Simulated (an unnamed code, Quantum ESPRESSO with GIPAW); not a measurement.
# C_Q, η_Q and the second-order shift of 7Li in LiH2N

A plane-wave PAW calculation (PBEsol, the unnamed code) gives this electric field gradient, in 10²¹ V/m² and Cartesian axes, at one Li site of LiH2N (atom 3; LiN3; site symmetry 1):

```
     -0.2276        0.0958        0.0451
      0.0958        0.3178       -0.1981
      0.0451       -0.1981       -0.0902
```

7Li has spin 3/2, Q = -0.0401 barn and |γ|/2π = 16.5483 MHz/T. The cell is the Cc form of a database entry, atoms relaxed, static and at 0 K. 

**Task.** Find C_Q, η_Q and ν_Q, and the shift and width of the central transition under fast MAS at 14.1 T and 20 T.

1. The tensor is symmetric and traceless. Its eigenvalues, ordered by size, are V_xx = -0.1194, V_yy = -0.2871 and V_zz = 0.4064.

2. η_Q = (V_xx − V_yy)/V_zz = 0.413.

3. C_Q = eQV_zz/h. One unit of 10²¹ V/m² with one barn gives 24.18 MHz, so C_Q = 24.18 × −0.0401 × 0.4064 = -0.394 MHz. A spectrum shows its size, not its sign.

4. ν_Q = 3C_Q/[2I(2I−1)] = 0.197 MHz in size, and P_Q = |C_Q|√(1 + η²/3) = 0.405 MHz.

5. The resonances lie at ν0 = 233.33 and 330.97 MHz, so ν_Q/ν0 is 0.001 at most and second order holds. The centre of gravity moves by δ_Q = −(3/40)(P_Q/ν0)² F × 10⁶ ppm, with F = [I(I+1) − 3/4]/[I²(2I−1)²] = 0.3333: -0.0754 ppm at 14.1 T and -0.0375 ppm at 20 T.

6. Summing the second-order term over orientations gives a full width of 0.175 ppm (0.041 kHz) and 0.0867 ppm (0.029 kHz). In ppm both fall as 1/B²: (14.1/20)² = 0.497. The spinning rate must pass the static width for this shape to show cleanly.

Cost of the run (unnamed code, SCF and fields at the nuclei, PBEsol, LiH2N, 8 atoms, k-mesh 6×6×4, cutoff 420 eV): 1.7 s of wall time on 4 threads of Arm Neoverse V1, shared host.

[Banner, clock, file and message-heading lines were taken out of the pw.x and gipaw.x logs.]

[Logs are printed without paths, hosts, clocks, repeated set-up lines and the standing remarks that a program may print on its own settings, such as how far it seeks lower states.]

[Hosts, paths, dates, database ids (printed as entryN), source tags and the programs' standing remarks are cut or masked in the printed files.]

[This study's Quantum ESPRESSO runs used a patched development version (8.0dev).]
